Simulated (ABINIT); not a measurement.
## A GW chain in ABINIT: BaF2 (Frankdicksonite)

How does a plane-wave GW calculation on BaF2 (Frankdicksonite) run from the first input to the gap?

Program: ABINIT 10.8.3. Level of theory: LDA and many-body steps on it, plane waves. Results are calculated unless marked as measured.

### 1. The structure

The structure is cubic, space group Fm-3m (No. 225). The conventional cell has a = 6.200 Å, b = 6.200 Å, c = 6.200 Å, α = 90.00°, β = 90.00°, γ = 90.00°. Nearest to Ba lie 8 F at 2.68 Å. F has 4 Ba at 2.68 Å nearest. Farther neighbours and most contacts between anions are not listed.

The cell and positions come from the Crystallography Open Database and are kept as given unless a step says otherwise. Spin-orbit coupling is left out unless a step names it.

### 2. Ground state

This step: ABINIT 10.8.3; DFT, LDA, plane waves, norm-conserving pseudopotentials.

The ground-state density comes first.

Contents of run.abi:

```
acell 3*1.0 Angstrom
rprim 
  0.000000000000 3.100050000000 3.100050000000
  3.100050000000 0.000000000000 3.100050000000
  3.100050000000 3.100050000000 0.000000000000
ntypat 2
znucl 56 9
natom 3
typat 1 2 2
xred 
  0.000000000000 0.000000000000 0.000000000000
  0.250000000000 0.250000000000 0.250000000000
  0.750000000000 0.750000000000 0.750000000000
pp_dirpath "pseudos"
pseudos "Ba.upf, F.upf"
ecut 36
ngkpt 6 6 6
nshiftk 1
shiftk 0 0 0
kptopt 1
chksymbreak 0
nband 17
occopt 1
tolvrs 1e-10
nstep 60
prtwf 0
optforces 0
optstress 0
indata_prefix "in"
outdata_prefix "out"
tmpdata_prefix "tmp"
```

Started as:

```
OMP_NUM_THREADS=1 mpirun -n 4 abinit run.abi > log
```

Numbers of over 12 decimals in the logs are rounded to 6 here.

The program printed:

```text
.Version 10.8.3 of ABINIT. v10.8.2 released Aug 2026.

 Symmetries : space group Fm -3 m (#225); Bravais cF (face-center cubic)
================================================================================
 Values of the parameters that define the memory need of the present run
     intxc =       0    ionmov =       0      iscf =       7    lmnmax =       6
     lnmax =       6     mgfft =      48  mpssoang =       3    mqgrid =    3001
     natom =       3  nloc_mem =       1    nspden =       1   nspinor =       1
    nsppol =       1      nsym =      48    n1xccc =    2501    ntypat =       2
    occopt =       1   xclevel =       1
-    mband =          17        mffmem =           1         mkmem =           4
       mpw =        4168          nfft =      110592          nkpt =          16
================================================================================
  Rough estimation (10% accuracy) of disk space for files :
================================================================================

--------------------------------------------------------------------------------
------------- Echo of variables that govern the present computation ------------
--------------------------------------------------------------------------------
 -outvars: echo values of preprocessed input variables --------
            acell      1.8897261259E+00  1.8897261259E+00  1.8897261259E+00 Bohr

      chksymbreak           0
             ecut      3.60000000E+01 Hartree
-          fftalg         312

              ixc       -1012
              kpt      0.00000000E+00  0.00000000E+00  0.00000000E+00
                       1.66666667E-01  0.00000000E+00  0.00000000E+00
                       3.33333333E-01  0.00000000E+00  0.00000000E+00
                       5.00000000E-01  0.00000000E+00  0.00000000E+00
                       1.66666667E-01  1.66666667E-01  0.00000000E+00
                       3.33333333E-01  1.66666667E-01  0.00000000E+00
                       5.00000000E-01  1.66666667E-01  0.00000000E+00
                      -3.33333333E-01  1.66666667E-01  0.00000000E+00
                      -1.66666667E-01  1.66666667E-01  0.00000000E+00
   [... 5 further rows ...]
                      -3.33333333E-01  3.33333333E-01  1.66666667E-01
                      -3.33333333E-01  5.00000000E-01  1.66666667E-01
         kptrlatt        6    0    0      0    6    0      0    0    6
          kptrlen      4.97088612E+01
P           mkmem           4
            natom           3
            nband          17
            ngfft          48      48      48
             nkpt          16
            nstep          60
             nsym          48
           ntypat           2
              occ      2.000000  2.000000  2.000000  2.000000  2.000000  2.000000
                       2.000000  2.000000  2.000000  2.000000  2.000000  2.000000
                       0.000000  0.000000  0.000000  0.000000  0.000000
        optforces           0
        optstress           0
            prtwf           0
            rprim      0.0000000000E+00  3.1000500000E+00  3.1000500000E+00
[...]
spgroup         225

           tolvrs      1.00000000E-10

             xred      0.0000000000E+00  0.0000000000E+00  0.0000000000E+00
[...]
znucl       56.00000    9.00000

================================================================================

 chkinp: Checking input parameters for consistency.

================================================================================
== DATASET  1 ==================================================================
-   mpi_nproc: 4, omp_nthreads: 1 (-1 if OMP is not activated)

--- !DatasetInfo
iteration_state: {dtset: 1, }
dimensions: {natom: 3, nkpt: 16, mband: 17, nsppol: 1, nspinor: 1, nspden: 1, mpw: 4168, }
cutoff_energies: {ecut:  36.0, pawecutdg:  -1.0, }
electrons: {nelect:   2.40000000E+01, charge:   0.00000000E+00, occopt:   1.00000000E+00, tsmear:   1.00000000E-02, }

 Real(R)+Recip(G) space primitive vectors, cartesian coordinates (Bohr,Bohr^-1):
 R(1)=  0.0000000  5.8582455  5.8582455  G(1)= -0.0853498  0.0853498  0.0853498
 R(2)=  5.8582455  0.0000000  5.8582455  G(2)=  0.0853498 -0.0853498  0.0853498
 R(3)=  5.8582455  5.8582455  0.0000000  G(3)=  0.0853498  0.0853498 -0.0853498
 Unit cell volume ucvol=  4.0209872E+02 bohr^3
 Angles (23,13,12)=  6.00000000E+01  6.00000000E+01  6.00000000E+01 degrees

 getcut: wavevector=  0.0000  0.0000  0.0000  ngfft=  48  48  48
         ecut(hartree)=     36.000   => boxcut(ratio)=   2.14507

--- Pseudopotential description ------------------------------------------------
- Ba Generated using ONCVPSP code by D. R. Hamann
- 56.00000  10.00000  180309                  znucl, zion, pspdat
12 -1012 2 -1 1912                            pspcod,pspxc,lmax,lloc,mmax
     nproj     2     2     2
  pspatm : epsatm=   25.95172157
         --- l  ekb(1:nproj) -->
[...]
pspatm: atomic psp has been read  and splines computed

- F Generated using ONCVPSP code by D. R. Hamann
-  9.00000   7.00000  201202                  znucl, zion, pspdat
12 -1012 2 -1 824                             pspcod,pspxc,lmax,lloc,mmax
     nproj     2     2     1
  pspatm : epsatm=    4.94580260
         --- l  ekb(1:nproj) -->
[...]
2   -2.364936
 pspatm: atomic psp has been read  and splines computed

   8.60239842E+02                                ecore*ucvol(ha*bohr**3)
--------------------------------------------------------------------------------

_setup2: Arith. and geom. avg. npw (full set) are    4149.477    4149.461

================================================================================

--- !BeginCycle
iteration_state: {dtset: 1, }
solver: {iscf: 7, nstep: 60, nline: 4, wfoptalg: 0, }
tolerances: {tolvrs: 1.00E-10, }

     iter   Etot(hartree)      deltaE(h)  residm     vres2
 ETOT  1  -77.406965335398    -7.741E+01 7.960E-02 5.444E+02
 ETOT  2  -77.400123162225     6.842E-03 1.968E-03 6.450E+02
 ETOT  3  -77.577510762581    -1.774E-01 2.547E-03 1.848E+01
 ETOT  4  -77.581371114101    -3.860E-03 3.836E-04 1.155E-01
 ETOT  5  -77.581394512666    -2.340E-05 9.348E-04 5.498E-03
 ETOT  6  -77.581394658375    -1.457E-07 1.279E-03 3.711E-04
 ETOT  7  -77.581394666616    -8.241E-09 4.928E-04 4.427E-06
 ETOT  8  -77.581394667941    -1.325E-09 5.293E-04 1.551E-07
 ETOT  9  -77.581394667944    -2.800E-12 1.104E-04 1.820E-08
 ETOT 10  -77.581394667947    -2.657E-12 1.110E-04 1.494E-11

 At SCF step   10       vres2   =  1.49E-11 < tolvrs=  1.00E-10 =>converged.

--- !ResultsGS
iteration_state: {dtset: 1, }
comment   : Summary of ground state results
lattice_vectors:
- [  0.0000000,   5.8582455,   5.8582455, ]
- [  5.8582455,   0.0000000,   5.8582455, ]
- [  5.8582455,   5.8582455,   0.0000000, ]
lattice_lengths: [   8.28481,    8.28481,    8.28481, ]
lattice_angles: [ 60.000,  60.000,  60.000, ] # degrees, (23, 13, 12)
lattice_volume:   4.0209872E+02
convergence: {deltae: -2.657E-12, res2:  1.494E-11, residm:  1.110E-04, diffor:  0.000E+00, }
etotal    :  -7.75813947E+01
entropy   :   0.00000000E+00
fermie    :   1.26191632E-02
cartesian_stress_tensor: null
pressure_GPa: null
xred      :
- [  0.0000E+00,   0.0000E+00,   0.0000E+00, Ba]
- [  2.5000E-01,   2.5000E-01,   2.5000E-01,  F]
- [  7.5000E-01,   7.5000E-01,   7.5000E-01,  F]
cartesian_forces: null
force_length_stats: {min: null, max: null, mean: null, }

 Integrated electronic density in atomic spheres:
 ------------------------------------------------
 Atom  Sphere_radius  Integrated_density
[...]
2        2.00000          7.00336161
    3        2.00000          7.00336161
================================================================================

 ----iterations are completed or convergence reached----

 Mean square residual over all n,k,spin=   49.968E-08; max=  11.097E-05
 reduced coordinates (array xred) for    3 atoms
       0.000000000000      0.000000000000      0.000000000000
       0.250000000000      0.250000000000      0.250000000000
       0.750000000000      0.750000000000      0.750000000000
 rms dE/dt=  0.0000E+00; max dE/dt=  0.0000E+00; dE/dt below (all hartree)
    1       0.000000000000      0.000000000000      0.000000000000
    2       0.000000000000      0.000000000000      0.000000000000
    3       0.000000000000      0.000000000000      0.000000000000

 cartesian coordinates (angstrom) at end:
    1      0.000000     0.000000     0.000000
    2      1.550025     1.550025     1.550025
    3      4.650075     4.650075     4.650075
 length scales=  1.889726125908  1.889726125908  1.889726125908 bohr
              =  1.000000000000  1.000000000000  1.000000000000 angstroms
 prteigrs : about to open file out_EIG
 Fermi (or HOMO) energy (hartree) =   0.01262   Average Vxc (hartree)=  -0.34980
 Eigenvalues (hartree) for nkpt=  16  k points:
 kpt#   1, nband= 17, wtk=  0.00463, kpt=  0.0000  0.0000  0.0000 (reduced coord)
  -0.83053   -0.66507   -0.66420   -0.27156   -0.27156   -0.27156   -0.04290   -0.04290
  -0.04290    0.00987    0.00987    0.00987    0.24970    0.34961    0.34961    0.43126
   0.43126
 prteigrs : prtvol=0 or 1, do not print more k-points.

--- !EnergyTerms
iteration_state     : {dtset: 1, }
comment             : Components of total free energy in Hartree
kinetic             :  3.87808713333985E+01
hartree             :  2.07850483200106E+01
xc                  : -1.75220130689919E+01
Ewald energy        : -5.28801067633084E+01
psp_core            :  2.13937472149327E+00
local_psp           : -6.69855380113335E+01
non_local_psp       : -1.89903119921502E+00
total_energy        : -7.75813946679465E+01
total_energy_eV     : -2.11109729581138E+03
band_energy         : -6.10544920758584E+00

== END DATASET(S) ==============================================================
================================================================================

 -outvars: echo values of variables after computation  --------
           etotal     -7.7581394668E+01
            nband          17
             nkpt          16
          spgroup         225
 [... the other variables as echoed above ...]

 Calculation completed.
```

The job ended after 9.7 s (4 MPI ranks of Arm Neoverse V2, shared host; peak memory 0.34 GiB).

This step gave:

| Item | Value |
| --- | --- |
| total energy | -2111.0973 eV |
| gap | 6.451 eV |
| k of the valence top | -0.1667, 0.1667, 0 |
| k of the conduction bottom | 0, 0, 0 |
| least direct gap | 6.526 eV |

The gap is indirect, with the least direct gap 0.07 eV higher.

### 3. Bands along the symmetry lines

Levels along a band path, at the cheap level, show where the edges lie and whether the meshes to come will hold them.

Contents of run.abi:

```
acell 3*1.0 Angstrom
rprim 
  0.000000000000 3.100050000000 3.100050000000
  3.100050000000 0.000000000000 3.100050000000
  3.100050000000 3.100050000000 0.000000000000
ntypat 2
znucl 56 9
natom 3
typat 1 2 2
xred 
  0.000000000000 0.000000000000 0.000000000000
  0.250000000000 0.250000000000 0.250000000000
  0.750000000000 0.750000000000 0.750000000000
pp_dirpath "pseudos"
pseudos "Ba.upf, F.upf"
ecut 36
iscf -2
irdden 1
kptopt 0
nkpt 50
kpt 
  0.00000000 0.00000000 0.00000000
  0.06250000 0.00000000 0.06250000
  0.12500000 0.00000000 0.12500000
  0.18750000 0.00000000 0.18750000
  0.25000000 0.00000000 0.25000000
  0.31250000 0.00000000 0.31250000
  0.37500000 0.00000000 0.37500000
  0.43750000 0.00000000 0.43750000
  0.50000000 0.00000000 0.50000000
  0.51562500 0.03125000 0.51562500
  0.53125000 0.06250000 0.53125000
  0.54687500 0.09375000 0.54687500
  0.56250000 0.12500000 0.56250000
  0.57812500 0.15625000 0.57812500
  0.59375000 0.18750000 0.59375000
  0.60937500 0.21875000 0.60937500
  0.62500000 0.25000000 0.62500000
  0.37500000 0.37500000 0.75000000
  0.32812500 0.32812500 0.65625000
  0.28125000 0.28125000 0.56250000
  0.23437500 0.23437500 0.46875000
  0.18750000 0.18750000 0.37500000
  0.14062500 0.14062500 0.28125000
  0.09375000 0.09375000 0.18750000
  0.04687500 0.04687500 0.09375000
  0.00000000 0.00000000 0.00000000
  0.06250000 0.06250000 0.06250000
  0.12500000 0.12500000 0.12500000
  0.18750000 0.18750000 0.18750000
  0.25000000 0.25000000 0.25000000
  0.31250000 0.31250000 0.31250000
  0.37500000 0.37500000 0.37500000
  0.43750000 0.43750000 0.43750000
  0.50000000 0.50000000 0.50000000
  0.50000000 0.46875000 0.53125000
  0.50000000 0.43750000 0.56250000
  0.50000000 0.40625000 0.59375000
  0.50000000 0.37500000 0.62500000
  0.50000000 0.34375000 0.65625000
  0.50000000 0.31250000 0.68750000
  0.50000000 0.28125000 0.71875000
  0.50000000 0.25000000 0.75000000
  0.50000000 0.21875000 0.71875000
  0.50000000 0.18750000 0.68750000
  0.50000000 0.15625000 0.65625000
  0.50000000 0.12500000 0.62500000
  0.50000000 0.09375000 0.59375000
  0.50000000 0.06250000 0.56250000
  0.50000000 0.03125000 0.53125000
  0.50000000 0.00000000 0.50000000
istwfk *1
nband 19
nbdbuf 2
tolwfr 1e-08
nstep 40
prtwf 0
prtvol 0
indata_prefix "in"
outdata_prefix "out"
tmpdata_prefix "tmp"
```

The program printed:

```text
.Version 10.8.3 of ABINIT. v10.8.2 released Aug 2026.

 Symmetries : space group Fm -3 m (#225); Bravais cF (face-center cubic)
[... echo of the input left out ...]
== DATASET  1 ==================================================================
-   mpi_nproc: 4, omp_nthreads: 1 (-1 if OMP is not activated)

--- !DatasetInfo
iteration_state: {dtset: 1, }
dimensions: {natom: 3, nkpt: 50, mband: 19, nsppol: 1, nspinor: 1, nspden: 1, mpw: 4184, }
cutoff_energies: {ecut:  36.0, pawecutdg:  -1.0, }
electrons: {nelect:   2.40000000E+01, charge:   0.00000000E+00, occopt:   1.00000000E+00, tsmear:   1.00000000E-02, }

 Real(R)+Recip(G) space primitive vectors, cartesian coordinates (Bohr,Bohr^-1):
 R(1)=  0.0000000  5.8582455  5.8582455  G(1)= -0.0853498  0.0853498  0.0853498
 R(2)=  5.8582455  0.0000000  5.8582455  G(2)=  0.0853498 -0.0853498  0.0853498
 R(3)=  5.8582455  5.8582455  0.0000000  G(3)=  0.0853498  0.0853498 -0.0853498
 Unit cell volume ucvol=  4.0209872E+02 bohr^3
 Angles (23,13,12)=  6.00000000E+01  6.00000000E+01  6.00000000E+01 degrees

 getcut: wavevector=  0.0000  0.0000  0.0000  ngfft=  48  48  48
         ecut(hartree)=     36.000   => boxcut(ratio)=   2.14507

--- Pseudopotential description ------------------------------------------------
- Ba Generated using ONCVPSP code by D. R. Hamann
- 56.00000  10.00000  180309                  znucl, zion, pspdat
12 -1012 2 -1 1912                            pspcod,pspxc,lmax,lloc,mmax
     nproj     2     2     2
  pspatm : epsatm=   25.95172157
         --- l  ekb(1:nproj) -->
             0    6.668455    0.685657
             1    5.046948    0.410312
             2    2.551809    0.419281
 pspatm: atomic psp has been read  and splines computed

- F Generated using ONCVPSP code by D. R. Hamann
-  9.00000   7.00000  201202                  znucl, zion, pspdat
12 -1012 2 -1 824                             pspcod,pspxc,lmax,lloc,mmax
     nproj     2     2     1
  pspatm : epsatm=    4.94580260
         --- l  ekb(1:nproj) -->
[...]
2   -2.364936
 pspatm: atomic psp has been read  and splines computed

--------------------------------------------------------------------------------

================================================================================
 prteigrs : about to open file out_EIG
 Non-SCF case, kpt    1 (  0.00000  0.00000  0.00000), residuals and eigenvalues=
  4.19E-09  8.06E-10  2.04E-09  3.59E-09  5.01E-09  5.64E-09  2.26E-09  3.09E-09
  6.67E-09  3.01E-09  4.67E-09  4.80E-09  3.91E-09  4.22E-09  5.76E-09  1.29E-09
[...]
-8.3053E-01 -6.6507E-01 -6.6420E-01 -2.7156E-01 -2.7156E-01 -2.7156E-01
 -4.2905E-02 -4.2905E-02 -4.2905E-02  9.8693E-03  9.8693E-03  9.8693E-03
  2.4970E-01  3.4961E-01  3.4961E-01  4.3126E-01  4.3126E-01  4.3126E-01
  5.6073E-01
 Non-SCF case, kpt    2 (  0.06250  0.00000  0.06250), residuals and eigenvalues=
  4.87E-09  1.63E-09  8.25E-10  5.95E-09  8.24E-09  9.28E-09  1.74E-09  6.80E-09
[...]
5.6104E-01
 Non-SCF case, kpt    3 (  0.12500  0.00000  0.12500), residuals and eigenvalues=
[...]
5.6218E-01
[...]
Non-SCF case, kpt   49 (  0.50000  0.03125  0.53125), residuals and eigenvalues=
[...]
5.4714E-01
 Non-SCF case, kpt   50 (  0.50000  0.00000  0.50000), residuals and eigenvalues=
[...]
-4.4740E-02 -1.8345E-04 -1.8345E-04  1.1293E-03  1.1293E-03  7.7618E-03
  2.7251E-01  3.4234E-01  4.0752E-01  4.5482E-01  4.5482E-01  4.7784E-01
  5.4757E-01

--- !ResultsGS
iteration_state: {dtset: 1, }
comment   : Summary of ground state results
lattice_vectors:
- [  0.0000000,   5.8582455,   5.8582455, ]
- [  5.8582455,   0.0000000,   5.8582455, ]
- [  5.8582455,   5.8582455,   0.0000000, ]
lattice_lengths: [   8.28481,    8.28481,    8.28481, ]
lattice_angles: [ 60.000,  60.000,  60.000, ] # degrees, (23, 13, 12)
lattice_volume:   4.0209872E+02
convergence: {deltae:  0.000E+00, res2:  0.000E+00, residm:  9.963E-09, diffor:  0.000E+00, }
etotal    :  -7.75813947E+01
entropy   :   0.00000000E+00
fermie    :   1.26191632E-02
cartesian_stress_tensor: null
pressure_GPa: null
xred      :
- [  0.0000E+00,   0.0000E+00,   0.0000E+00, Ba]
- [  2.5000E-01,   2.5000E-01,   2.5000E-01,  F]
- [  7.5000E-01,   7.5000E-01,   7.5000E-01,  F]
cartesian_forces: null
force_length_stats: {min: null, max: null, mean: null, }

 Integrated electronic density in atomic spheres:
 ------------------------------------------------
 Atom  Sphere_radius  Integrated_density
[...]
================================================================================

 ----iterations are completed or convergence reached----

 Mean square residual over all n,k,spin=   48.605E-10; max=  99.635E-10
 reduced coordinates (array xred) for    3 atoms
[...]
cartesian coordinates (angstrom) at end:
    1      0.000000     0.000000     0.000000
    2      1.550025     1.550025     1.550025
    3      4.650075     4.650075     4.650075
 length scales=  1.889726125908  1.889726125908  1.889726125908 bohr
              =  1.000000000000  1.000000000000  1.000000000000 angstroms
 prteigrs : about to open file out_EIG
 Eigenvalues (hartree) for nkpt=  50  k points:
 kpt#   1, nband= 19, wtk=  1.00000, kpt=  0.0000  0.0000  0.0000 (reduced coord)
[...]
kpt#   2, nband= 19, wtk=  1.00000, kpt=  0.0625  0.0000  0.0625 (reduced coord)
[...]
kpt#   3, nband= 19, wtk=  1.00000, kpt=  0.1250  0.0000  0.1250 (reduced coord)
[...]
kpt#  49, nband= 19, wtk=  1.00000, kpt=  0.5000  0.0313  0.5313 (reduced coord)
[...]
0.45485    0.48453    0.54714
 kpt#  50, nband= 19, wtk=  1.00000, kpt=  0.5000  0.0000  0.5000 (reduced coord)
  -0.82035   -0.67763   -0.66987   -0.28691   -0.28691   -0.26507   -0.04474   -0.00018
  -0.00018    0.00113    0.00113    0.00776    0.27251    0.34234    0.40752    0.45482
   0.45482    0.47784    0.54757

== END DATASET(S) ==============================================================
================================================================================

 -outvars: echo values of variables after computation  --------
            nband          19
             nkpt          50
          spgroup         225
 [... the other variables as echoed above ...]

 Calculation completed.
```

It took 13 s on 4 MPI ranks; peak memory 0.32 GiB.

This step gave:

```
gap                        : 6.430 eV
k of the valence top       : 0.2344, 0.2344, 0.4688
k of the conduction bottom : 0, 0, 0
least direct gap           : 6.526 eV
```

The gap is 6.430 eV, −0.021 eV from the run before at this level.

The electronic bands at the labelled points (eV, zero at the top of the highest filled band):

```tsv
point	band 9	band 10	band 11	band 12	band 13	band 14	band 15	band 16
Γ	-1.53	-0.10	-0.10	-0.10	6.43	9.15	9.15	11.37
halfway	-0.91	-0.90	-0.05	-0.05	7.62	9.02	9.79	10.18
X	-0.37	-0.33	-0.33	-0.15	7.05	8.95	10.72	12.01
halfway	-0.40	-0.34	-0.31	-0.17	7.12	9.06	10.44	11.31
U	-0.55	-0.36	-0.22	-0.18	7.33	9.31	9.90	10.61
jump to K	-0.55	-0.36	-0.22	-0.18	7.33	9.31	9.90	10.61
halfway	-0.81	-0.66	-0.28	-0.01	7.89	8.98	9.27	10.47
Γ	-1.53	-0.10	-0.10	-0.10	6.43	9.15	9.15	11.37
halfway	-0.96	-0.44	-0.16	-0.16	7.61	9.11	9.11	10.73
L	-0.69	-0.37	-0.18	-0.18	9.00	9.12	9.12	9.37
halfway	-0.84	-0.32	-0.24	-0.10	7.80	9.38	9.46	10.18
W	-0.36	-0.36	-0.32	-0.21	7.34	9.76	9.82	9.82
halfway	-0.37	-0.35	-0.34	-0.18	7.18	9.17	10.23	10.88
X	-0.37	-0.33	-0.33	-0.15	7.05	8.95	10.72	12.01
```

(Part 1 of 2 ends here.)

[Paths, hosts, dates, memory and timing lines, banners, echoed tables and standing remarks are left out of the program output.]

[Logs are printed without paths, hosts, clocks, repeated set-up lines and the standing remarks that a program may print on its own settings, such as how far it seeks lower states.]

[Runs of the session that timed out or met a known fault of the program may be left out.]

[Hosts, paths, dates, database ids (printed as entryN), source tags and the programs' standing remarks are cut or masked in the printed files.]

[G0W0 gaps are taken among the corrected bands and points alone; a level outside them can change the order at an edge.]

[Where the unnamed code stands beside ABINIT at settings called matched, ABINIT's density can come from a denser mesh and the files from another edition; pairs whose starting gaps differed by over 0.03 eV were left out, so agreement reads better than it is.]
